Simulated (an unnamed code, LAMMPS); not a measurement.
**Liquid mixture of ethanethiol and H2O at 300 K (108 atoms): support functions against a reference**

Wanted: errors and times of a linear-scaling basis for liquid mixture of ethanethiol and H2O at 300 K (108 atoms). A setting counts as converged where the r.m.s. difference of forces stays under 1 % of the r.m.s. force.

Program: the unnamed code. Level of theory: Kohn-Sham DFT, PBE+D3(BJ), PAW (set soft_2), plane waves. Results are calculated unless marked as measured.

### 1. Starting point

The cell holds 108 atoms: 18 C, 9 S, 72 H and 9 O. Its edges and angles: a = 11.120 Å, b = 11.120 Å, c = 11.120 Å, α = 90.0°, β = 90.0°, γ = 90.0°. 9 ethanethiol, 9 H2O placed at random, at 0.871 g/cm³; overlaps pushed apart, then 10 ps at 450 K with MMFF94 bonds, angles, torsions, charges and radii (Halgren, J. Comput. Chem. 17, 490 (1996)) in harmonic and 12-6 forms; SPC/E water (Berendsen, Grigera and Straatsma, J. Phys. Chem. 91, 6269 (1987)). Snapshot after 20 ps at 300 K and fixed volume.

What the set-up can't give: The network of contacts between molecules at the start is that of the classical potential that made the cell, and needn't be the one that DFT or experiment would give. The density was typed from a rule of thumb and may lie off the real one at this temperature. Only the Γ point is sampled, in a cell whose shortest periodic width is 11 Å.

### 2. How the cell was made

A classical potential makes the cell, at a small fraction of what the same run would cost in DFT.

This step: classical MD, MMFF94 bonds, angles, torsions, charges and radii (Halgren, J. Comput. Chem. 17, 490 (1996)) in harmonic and 12-6 forms; SPC/E water (Berendsen, Grigera and Straatsma, J. Phys. Chem. 91, 6269 (1987)) (LAMMPS 22 Jul 2025 - Update 4).

Input file in.lmp:

```
# liquid mixture of ethanethiol and H2O
units real
atom_style full
boundary p p p
bond_style harmonic
angle_style harmonic
dihedral_style opls
improper_style harmonic
special_bonds lj 0 0 0.5 coul 0 0 0.75
read_data data.lmp
neigh_modify delay 0 every 1 check yes one 4000
comm_modify cutoff 12.0
timestep 0.5
thermo_style custom step time temp pe press density
thermo_modify norm yes
# push overlapping molecules apart
pair_style soft 2.6
pair_coeff * * 0.0
variable a equal ramp(1,60)
fix ad all adapt 1 pair soft a * * v_a
velocity all create 450 477728 mom yes dist gaussian
fix lim all nve/limit 0.03
fix lan all langevin 450 450 50 477729 zero yes
thermo 1000
run 3000 post no
unfix ad
pair_style lj/cut/coul/long 9.0
pair_modify mix arithmetic tail yes
pair_coeff 1 1 0.0678 3.3680   # C
pair_coeff 2 2 0.2681 3.7370   # S
pair_coeff 3 3 0.0216 2.5400   # H
pair_coeff 4 4 0.0100 1.2000   # H
pair_coeff 5 5 0.1553 3.1660   # O
pair_coeff 6 6 0.0000 1.0000   # H
# [... 19 lines left out ...]
compute msd all msd com yes
thermo 5000
fix md all nvt temp 300 300 100
run 20000 post no
print "== T300: mean square displacement over the hold $(c_msd[4]:%.2f) A^2"
unfix md
uncompute msd
write_dump all custom T300.dump id type xs ys zs modify sort id
```

Command:

```
lmp -in in.lmp -log none -nocite
```

Numbers of over 12 decimals in the logs are rounded to 6 here.

What it wrote:

```text
LAMMPS (22 Jul 2025 - Update 4)
Reading data file ...
  orthogonal box = (0 0 0) to (11.1203 11.1203 11.1203)
  108 atoms
  orthogonal box = (0 0 0) to (11.1203 11.1203 11.1203)
  90 bonds
  126 angles
  108 dihedrals
WARNING: Bond/angle/dihedral extent > half of periodic box length
   Step          Time           Temp          PotEng         Press         Density
         0   0              450           -0.087764205    2999.5882      0.87100067
      1000   500            485.69068      0.89441902     15425.391      0.87100067
      2000   1000           421.674        0.74145068     10492.524      0.87100067
[... 46 lines left out ...]
WARNING: Bond/angle/dihedral extent > half of periodic box length
   Step          Time           Temp          PotEng         Press         Density
[... 2 lines left out ...]
     25000   24000          294.9048      -0.87762515     133.19033      0.87100067
     30000   29000          286.71562     -0.86918318    -2374.309       0.87100067
     35000   34000          303.70916     -0.88239116     3866.384       0.87100067
     37000   36000          266.83714     -0.88972023     2376.6846      0.87100067
WARNING: Bond/angle/dihedral extent > half of periodic box length
== T300: mean square displacement over the hold 33.65 A^2
```

The input also reads data.lmp (atoms, bonds and types; not printed here).

### 3. Plane-wave single point

The first run fixes the reference, at a cutoff of 420 eV.

Input file input.yaml:

```yaml
crystal:
  lattice:
    - [11.1203, 0.0, 0.0]
    - [0.0, 11.1203, 0.0]
    - [0.0, 0.0, 11.1203]
  atoms:
    - { symbol: C, position: [0.26042, 0.03493, 0.37013] }
    - { symbol: C, position: [0.19052, 0.97137, 0.4705] }
    - { symbol: S, position: [0.03425, 0.97385, 0.44246] }
    - { symbol: H, position: [0.35125, 0.04666, 0.39059] }
    - { symbol: H, position: [0.23176, 0.12795, 0.37398] }
    - { symbol: H, position: [0.24663, 0.99664, 0.28253] }
    - { symbol: H, position: [0.19764, 0.02876, 0.55933] }
    - { symbol: H, position: [0.21398, 0.87723, 0.495] }
    - { symbol: H, position: [0.04159, 0.96065, 0.32116] }
    - { symbol: C, position: [0.67978, 0.20624, 0.4397] }
    - { symbol: C, position: [0.80316, 0.25939, 0.45787] }
    - { symbol: S, position: [0.87232, 0.29253, 0.31614] }
    - { symbol: H, position: [0.67869, 0.13699, 0.36577] }
    - { symbol: H, position: [0.62294, 0.2847, 0.41039] }
    - { symbol: H, position: [0.64435, 0.16944, 0.52309] }
    - { symbol: H, position: [0.85583, 0.19137, 0.50446] }
    - { symbol: H, position: [0.80228, 0.34192, 0.50577] }
    - { symbol: H, position: [0.84709, 0.1834, 0.26373] }
    - { symbol: C, position: [0.27019, 0.25975, 0.03885] }
    - { symbol: C, position: [0.15724, 0.2905, 0.11346] }
    - { symbol: S, position: [0.06383, 0.14761, 0.11214] }
    - { symbol: H, position: [0.31605, 0.34226, 0.03786] }
    - { symbol: H, position: [0.24064, 0.23465, 0.94715] }
    - { symbol: H, position: [0.32135, 0.19017, 0.08195] }
    - { symbol: H, position: [0.10084, 0.3611, 0.07747] }
    - { symbol: H, position: [0.19053, 0.31824, 0.19639] }
    - { symbol: H, position: [0.00823, 0.16596, 0.00263] }
    - { symbol: C, position: [0.809, 0.59352, 0.12901] }
    - { symbol: C, position: [0.8798, 0.67102, 0.21207] }
    - { symbol: S, position: [0.03878, 0.66272, 0.1777] }
    - { symbol: H, position: [0.82208, 0.49695, 0.13016] }
    - { symbol: H, position: [0.81677, 0.62553, 0.0441] }
    - { symbol: H, position: [0.7133, 0.59204, 0.14635] }
    - { symbol: H, position: [0.86361, 0.64146, 0.30498] }
    - { symbol: H, position: [0.86005, 0.76861, 0.20199] }
    - { symbol: H, position: [0.03049, 0.70914, 0.06923] }
    - { symbol: C, position: [0.35324, 0.66174, 0.03261] }
    - { symbol: C, position: [0.26726, 0.72131, 0.94658] }
    - { symbol: S, position: [0.20838, 0.85685, 0.00508] }
    - { symbol: H, position: [0.42266, 0.7289, 0.06339] }
    - { symbol: H, position: [0.39823, 0.58043, 0.99118] }
    - { symbol: H, position: [0.30084, 0.63155, 0.11466] }
    - { symbol: H, position: [0.19156, 0.66526, 0.92789] }
    - { symbol: H, position: [0.31801, 0.7469, 0.86845] }
    - { symbol: H, position: [0.1402, 0.81307, 0.0983] }
    - { symbol: C, position: [0.51168, 0.51456, 0.32829] }
    - { symbol: C, position: [0.38819, 0.51866, 0.38468] }
    - { symbol: S, position: [0.37334, 0.67033, 0.44386] }
    - { symbol: H, position: [0.58902, 0.52617, 0.39048] }
    - { symbol: H, position: [0.51882, 0.58014, 0.25847] }
    - { symbol: H, position: [0.51424, 0.42326, 0.28965] }
    - { symbol: H, position: [0.37468, 0.45481, 0.46074] }
    - { symbol: H, position: [0.31047, 0.50392, 0.3206] }
    - { symbol: H, position: [0.46175, 0.71642, 0.37804] }
    - { symbol: C, position: [0.88513, 0.61464, 0.57329] }
    - { symbol: C, position: [0.99879, 0.54418, 0.59774] }
    - { symbol: S, position: [0.04294, 0.56895, 0.75049] }
    - { symbol: H, position: [0.81806, 0.60746, 0.64346] }
    - { symbol: H, position: [0.84347, 0.59586, 0.48623] }
    - { symbol: H, position: [0.89836, 0.70968, 0.57176] }
    - { symbol: H, position: [0.07672, 0.57372, 0.54603] }
    - { symbol: H, position: [0.99033, 0.45565, 0.58039] }
    - { symbol: H, position: [0.09964, 0.67674, 0.72454] }
    - { symbol: C, position: [0.5636, 0.88904, 0.27527] }
    - { symbol: C, position: [0.55564, 0.98003, 0.1779] }
    - { symbol: S, position: [0.70605, 0.99364, 0.11882] }
    - { symbol: H, position: [0.60437, 0.80321, 0.2467] }
    - { symbol: H, position: [0.47144, 0.87812, 0.31057] }
    - { symbol: H, position: [0.61865, 0.91743, 0.3487] }
    - { symbol: H, position: [0.52296, 0.06916, 0.21136] }
    - { symbol: H, position: [0.49807, 0.95639, 0.10062] }
    - { symbol: H, position: [0.71248, 0.87587, 0.09811] }
    - { symbol: C, position: [0.54554, 0.88224, 0.70725] }
    - { symbol: C, position: [0.57412, 0.75097, 0.71014] }
    - { symbol: S, position: [0.65005, 0.735, 0.8519] }
    - { symbol: H, position: [0.62791, 0.93625, 0.69097] }
    - { symbol: H, position: [0.50537, 0.92284, 0.78408] }
    - { symbol: H, position: [0.48358, 0.89108, 0.63116] }
    [... 24 atom lines left out ...]
    - { symbol: O, position: [0.89041, 0.32088, 0.83968] }
    - { symbol: H, position: [0.95362, 0.25832, 0.82639] }
    - { symbol: H, position: [0.92185, 0.40116, 0.81413] }
    - { symbol: O, position: [0.33494, 0.38141, 0.73962] }
    - { symbol: H, position: [0.30982, 0.46334, 0.71236] }
    - { symbol: H, position: [0.29517, 0.31922, 0.68826] }
kpoints:
  mp_grid: { grid: [1, 1, 1] }
hamiltonian:
  xc: pbe
  dispersion: d3bj
scf:
  occupations: { method: fixed }
output:
  forces: true
  stress: true
  populations: true
  dos:
    method: { smearing: { sigma: 0.15 } }
    de: 0.1
    projected: { site_lists: { C: [C], H: [H], O: [O], S: [S] } }
  eigenvalues: true
  write_density: true
  write_potential: true
  volumetric_format: npy
```

Command:

```
dft run input.yaml --threads 4 --pin off --max-ram 8192MiB --backend cpu --events-out ev --progress --plain --runs-dir out
```

What it wrote:

```text
Engine: dft, aarch64-unknown-linux-gnu
Pseudopotentials: kind: paw
Pseudopotential: C, paw, valence charge 4, recommended cutoff 420 eV (normal), C.paw
Pseudopotential: S, paw, valence charge 6, recommended cutoff 420 eV (normal), S.paw
Pseudopotential: H, paw, valence charge 1, recommended cutoff 420 eV (normal), H.paw
Pseudopotential: O, paw, valence charge 6, recommended cutoff 420 eV (normal), O.paw
[... 5 lines on functional and potentials left out ...]
Crystal: 108 atoms, lattice volume = 1375.148 Å³
Basis set: ecut = 420 eV, 26961 PW (Γ), exchange–correlation on 150×150×150 points (8 copies of the dense FFT grid, shifted against one another)
Bands: 234, of which v1, the nominal top of the filled ones, is band 126 counted from 1 (125 counted from 0)
Symmetry: 1 space group operations
Space group: P1 (ITA 1), of the structure as read, at distance tolerance 1.1e-4 Å
k-points: 1
[... 9 lines on functional and potentials left out ...]
Initial density: superposition of atomic densities (neutral atoms: chi_scale 0, normalization atom), corrected by the library's trained network
Initial wavefunctions: pseudopotential atomic-orbital guess
Functional: x = pbe(κ = 0.804, μ = 0.219515), c = pbe(β = 0.066725)
SCF iter   1: F=—  HF=-18901.470822 eV  |F-HF|=—  |Δ(HF+E_count)|=         —  Δρ=3.50e-3  dr2=3.23e-1  ethr=1.77e-3  ⟨swp⟩=5.0  Hψ=858  notcnv=0  defer=100
preconditioner: auto → Resta (q_TF=auto, 2.056 Å⁻¹)  ε∞=2.2  [insulator: Δε(μ)=3.443 eV  Ē_g=13.748 eV  n_scr=202 (ndim 8)  ℏωp=15.3 eV  f_vac=0.249  ε∞_Penn≈2.2]
SCF iter   2: F=—  HF=-18901.381344 eV  |F-HF|=—  |Δ(HF+E_count)|=   8.95e-2  Δρ=1.72e-3  dr2=7.16e-2  ethr=1.28e-4  ⟨swp⟩=3.0  Hψ=398  notcnv=0  defer=106
SCF iter   3: F=—  HF=-18901.367968 eV  |F-HF|=—  |Δ(HF+E_count)|=   1.34e-2  Δρ=8.23e-4  dr2=1.34e-2  ethr=2.84e-5  ⟨swp⟩=2.0  Hψ=260  notcnv=0  defer=106
SCF iter   4: F=—  HF=-18901.365709 eV  |F-HF|=—  |Δ(HF+E_count)|=   2.26e-3  Δρ=3.83e-4  dr2=2.19e-3  ethr=5.33e-6  ⟨swp⟩=2.0  Hψ=262  notcnv=0  defer=106
SCF iter   5: F=—  HF=-18901.365390 eV  |F-HF|=—  |Δ(HF+E_count)|=   3.18e-4  Δρ=1.14e-4  dr2=1.96e-4  ethr=8.70e-7  ⟨swp⟩=2.0  Hψ=398  notcnv=0  defer=106
SCF iter   6: F=—  HF=-18901.365407 eV  |F-HF|=—  |Δ(HF+E_count)|=   1.62e-5  Δρ=4.70e-5  dr2=2.85e-5  ethr=7.77e-8  ⟨swp⟩=2.0  Hψ=257  notcnv=0  defer=103
SCF iter   7: F=—  HF=-18901.364525 eV  |F-HF|=—  |Δ(HF+E_count)|=   8.82e-4  Δρ=1.62e-5  dr2=3.12e-6  ethr=1.13e-8  ⟨swp⟩=2.0  Hψ=257  notcnv=0  defer=103
SCF iter   8: F=—  HF=-18901.364525 eV  |F-HF|=—  |Δ(HF+E_count)|=   7.91e-7  Δρ=5.35e-6  dr2=3.62e-7  ethr=1.24e-9  ⟨swp⟩=2.0  Hψ=257  notcnv=0  defer=103
SCF iter   9: F=-18901.364526 eV  HF=-18901.364526 eV  |F-HF|=6.91e-9  |Δ(HF+E_count)|=   1.53e-7  Δρ=1.84e-6  dr2=4.67e-8  ethr=3.97e-11  ⟨swp⟩=23.0  Hψ=2414  notcnv=0
SCF 1 converged in 9 iterations: F = -18901.364526 eV  dr2 = 4.67e-8
  greatest PAW one-centre occupation: 0.865 electrons in one spin orbital (limit 2), on the O atom at site 93 (counted from 0), in its partial waves of l = 0
WARN: The input density's exchange-correlation potential varies sharply where the density is thin. Do not read a vacuum level from v_tot or v_xc, or from such a field of the output density. On a cell that repeats whose density bears no net charge and no dipole along the vacuum's axis use v_es (v_loc + v_h of the components); [...]
SCF converged after 9 iterations
Free energy (F): -18901.364526 eV
Harris-Foulkes:  -18901.364526 eV  (|F-HF|=6.91e-9)
Internal energy: -18901.364526 eV  (E = F + TS)
E sigma→0 (E₀):  -18901.364526 eV
Fermi energy:    -0.807548 eV
--- Per-component energies (eV) ---
  E_band       = -2040.158050
  E_kinetic    = 5182.400467
  E_local      = -15698.676629  (includes V_loc(G=0)·N_el)
  E_nonlocal   = 1301.118493
  E_hartree    = 5625.954945
  E_xc         = -3045.329053
  E_vxc        = -3531.157168  (∫ρ·V_xc dr)
  E_paw        = -8660.270388  (= ΣΔE_a)
  E_vpaw       = -545.682751  (= ΣTr[D̂ρ^β])
  E_aug_tail   = -0.071762  (compensation charges beyond the density's cutoff)
  E_ewald      = -3601.795231
  E_disp       = -4.695369  (pairwise vdW)
  E_smearing   = -0.000000  (= −TS)
  E_closure    = -0.000000  (closes the sum)
  Σ components = -18901.364526   (vs F -18901.364526, Δ=0.00e0)
--- Forces (eV/Å), atoms counted from 1 ---
  atom   1  C     -1.40374965     0.13317719     1.12108242
  atom   2  C      0.89798255     0.67575616     1.76935955
  atom   3  S     -1.29875125     0.13581336    -0.56102882
  atom   4  H      2.16321029    -0.48800391     0.39084560
  atom   5  H     -0.63989264     0.50814046    -0.59058314
  atom   6  H     -0.07726631    -0.25053750    -0.63090047
  atom   7  H      0.19655857    -1.47390720    -1.35688269
  atom   8  H      0.46236949     0.59696649    -0.33455460
  atom   9  H     -0.24377672    -0.10228350     0.14713510
  atom  10  C     -0.94675560     0.96062758    -1.00384288
  atom  11  C      0.04023343    -1.69206035    -0.53974609
  atom  12  S      0.28658694    -0.14527986    -0.76481436
  atom  13  H      0.08453234     0.48371548     0.73351132
  atom  14  H     -0.02606580    -0.93231935     0.18569498
[...]
atom 107  H      0.09130891    -1.38467431     0.37035430
  atom 108  H     -0.45692325     0.75570417    -0.41232747
  max |Σ_I F_I| component: 6.79e-5 eV/Å
--- Stress (GPa, compression-positive) ---
        1.118974      -0.353993      -0.190835
       -0.353993       0.388946      -0.653740
       -0.190835      -0.653740       1.164304
  P = ⅓ Tr σ = 0.8907 GPa (8.907 kbar)
--- Band table (eV) ---
  k-point 0: bands = ["-21.4700", "-21.2839", "-21.1687", "-21.0253", [... 218 levels ...], "9.0090", "9.0820", "9.1010", "9.1262", "9.1648", "9.2622", "9.3010", "9.3453", "9.3761", "9.4722", "9.4976", "9.5324"]
--- Löwdin populations: 108 sites ---
  site symbol       q [e]
     0      C      4.4898
     1      C      4.3088
     2      S      5.9901
[...]
107      H      0.6202
  spilling = 0.013701 (of n_electrons = 252.000000)
```

Elapsed: 13 s, on 4 threads of Arm Neoverse V1, shared host; peak memory 1.3 GiB.

The column dr2 measures how far the density is from self-consistency, as an energy; F and HF (Harris–Foulkes) agree once it is small.

The program notes that the exchange-correlation potential is rough where the density is thin.

The run gave:

| Item | Value |
| --- | --- |
| free energy | -18901.3645 eV |
| free energy per atom | -175.0126 eV/atom |
| SCF cycles | 9 |
| pressure | 0.8907 GPa |
| r.m.s. force component | 0.784 eV/Å |
| longest force | 3.72 eV/Å |
| Fermi energy | -0.8075 eV |
| gap (highest filled to lowest empty level) | 2.97 eV |
| spilling of the projection | 0.0137 |

The r.m.s. force component of 0.78 eV/Å and the pressure of 0.89 GPa set the scale for the differences below.

### 4. Support functions medium

With localised support functions most steps grow linearly with size, though the diagonalisation grows faster unless the density matrix is cut; this run measures error and cost at this size. Besides, the program derives a nominal cutoff of 464 eV for this run, against the reference's 420.

This step: Kohn-Sham DFT, PBE+D3(BJ), PAW (set soft_2), localised support functions (medium) (unnamed code).

input.yaml, the sections that differ from step 3:

```yaml
scf:
  occupations: { method: fixed }
  eigensolver: { kind: { support_functions: { accuracy: medium } } }
  max_iter: 150
output:
  forces: true
  eigenvalues: true
# crystal, kpoints, hamiltonian: as in step 3
```

What it wrote:

```text
Warning: scf.eigensolver.kind.support_functions: disabling space-group detection — the functions' gradient is summed over unrotated k-points, so no spatial operation reduces the k-mesh or symmetrises the density; time reversal is kept, so that k and −k are solved as one point where they differ and the mesh holds both, and exact exchange and, on two spinor components, a DFT+U term hold to it where the run has them: [...]
Warning: basis.ecutwfc = 464 eV, auto-derived: no grid that the accuracy of the support functions lays serves the files at the lower one that their records recommend; a deck with other species or settings can derive another value
settings of this run that can trade accuracy for cost: scf.eigensolver.kind.support_functions [...]
[...]
Crystal: 108 atoms, lattice volume = 1375.148 Å³
Basis set: ecut = 464 eV, 31343 PW (Γ), exchange–correlation on 180×180×180 points (8 copies of the dense FFT grid, shifted against one another)
Bands: 152, of which v1, the nominal top of the filled ones, is band 126 counted from 1 (125 counted from 0)
Symmetry: 1 space group operations
k-points: 1
[...]
SCF iter   1: F=—  HF=-18922.155633 eV  |F-HF|=—  |Δ(HF+E_count)|=         —  Δρ=9.22e-2  dr2=1.30e2  ethr=1.00e-1
[...]
SCF iter  11: F=—  HF=-18901.747695 eV  |F-HF|=—  |Δ(HF+E_count)|=   9.00e-4  Δρ=1.60e-5  dr2=5.46e-6  ethr=1.33e-8  κ⁻¹=1.1e-5(r=7)
SCF iter  12: F=-18901.748372 eV  HF=-18901.748372 eV  |F-HF|=1.54e-7  |Δ(HF+E_count)|=   6.77e-4  Δρ=7.50e-6  dr2=1.43e-6  ethr=2.17e-9
SCF 1 converged in 12 iterations: F = -18901.755472 eV  dr2 = 1.43e-6
[...]
SCF converged after 12 iterations
Stability not checked: this state was not tested for a lower state beside it, because the mixer in use, unlike msr1, does not test its closes by its own steps (another_mixer; see scf.mixing.algorithm and scf.lower_state_search)
Free energy (F): -18901.755472 eV
[...]
Internal energy: -18901.755472 eV  (E = F + TS)
E sigma→0 (E₀):  -18901.755472 eV
Fermi energy:    -0.807725 eV
[...]
Σ components = -18901.755472   (vs F -18901.755472, Δ=0.00e0)
--- Forces (eV/Å), atoms counted from 1 ---
  atom   1  C     -1.39788969     0.13959130     1.11443398
  atom   2  C      0.89805746     0.67003520     1.77791755
  atom   3  S     -1.29675312     0.13533410    -0.56536508
  atom   4  H      2.15162694    -0.48797829     0.38764617
[...]
atom 108  H     -0.44890049     0.77052424    -0.40100734
  max |Σ_I F_I| component: 1.84e-3 eV/Å
--- Band table (eV) ---
[...]
```

Elapsed: 90 s, on 4 threads; peak memory 3.8 GiB; 5.8 min of CPU time.

The program notes that the band table was not solved further than the SCF left it and it switched symmetry off.

Keys that differ from the reference: support_functions.accuracy = "medium" and scf.max_iter = 150.

Forces differ from the reference by 8.0 meV/Å r.m.s., 1.0 % of their size, over a tolerance of 1 %; the energy by -3.6 meV/atom. It took 90 s and 12 cycles; the reference's time can't be set against it, since the two runs asked for unlike analyses.

(Part 1 of 3 ends here.)

[Logs are printed without paths, hosts, clocks, repeated set-up lines and the standing remarks that a program may print on its own settings, such as how far it seeks lower states.]

[Hosts, paths, dates, database ids (printed as entryN), source tags and the programs' standing remarks are cut or masked in the printed files.]

[The MMFF94 radii named for the starting cell were scaled by 0.96; in molecules described by MMFF94, hydrogen bound to N, O or S took a small fixed 12-6 site in their place.]
